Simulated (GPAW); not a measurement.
CsH (Pm-3m), treated twice.

```xyz
2
Lattice="3.8184 0.0000 0.0000 0.0000 3.8184 0.0000 0.0000 0.0000 3.8184" Properties=species:S:1:pos:R:3 pbc="T T T"
Cs    0.0000    0.0000    0.0000
H     1.9092    1.9092    1.9092
```

The cell and positions are those that the Materials Project relaxed with its own functionals (PBE, PBE+U or r2SCAN), kept fixed. Spin-orbit coupling is left out unless a run names it.

The first (GPAW, G0W0 on LDA, PAW, 4×4×4 mesh, 232 bands, screening to 150 eV, Godby-Needs plasmon pole) moved the gap on the mesh from 2.27 eV to 4.51 eV.

**Question.** What gap does the second give (GPAW, one-shot Hartree-Fock on LDA, PAW, 4×4×4 mesh, static)?

9.71 eV, that is +5.20 eV from the first. Without screening, exchange opens the gap far too much.

The 4×4×4 mesh is coarse for this cell, which bears on the long-range parts of exchange and screening.

Wall times in the study that this comes from, which may hold more runs than are used here (GPAW, CsH, 2 atoms, cutoff 600 eV), all on 4 MPI ranks of Arm Neoverse V2, shared host:

| run | level | k-mesh | bands | screening cutoff | frequencies | wall time |
| --- | --- | --- | --- | --- | --- | --- |
| SCF | LDA | 6×6×6 | – | – | – | 3.8 s |
| states at fixed density | LDA | 4×4×4 | 509 | – | – | 21 s |
| G0W0 | LDA | 4×4×4 | 232 | 150 eV | plasmon pole | 95 s |
| hybrid levels | Hartree-Fock on LDA | 4×4×4 | – | – | – | 3 s |

Each time is that of one step. Some steps read the files of earlier runs, which need not all be listed here.

[Paths, hosts, dates, memory and timing lines, banners, echoed tables and standing remarks are left out of the program output.]

[Logs are printed without paths, hosts, clocks, repeated set-up lines and the standing remarks that a program may print on its own settings, such as how far it seeks lower states.]

[Runs of the session that timed out or met a known fault of the program may be left out.]

[Hosts, paths, dates, database ids (printed as entryN), source tags and the programs' standing remarks are cut or masked in the printed files.]
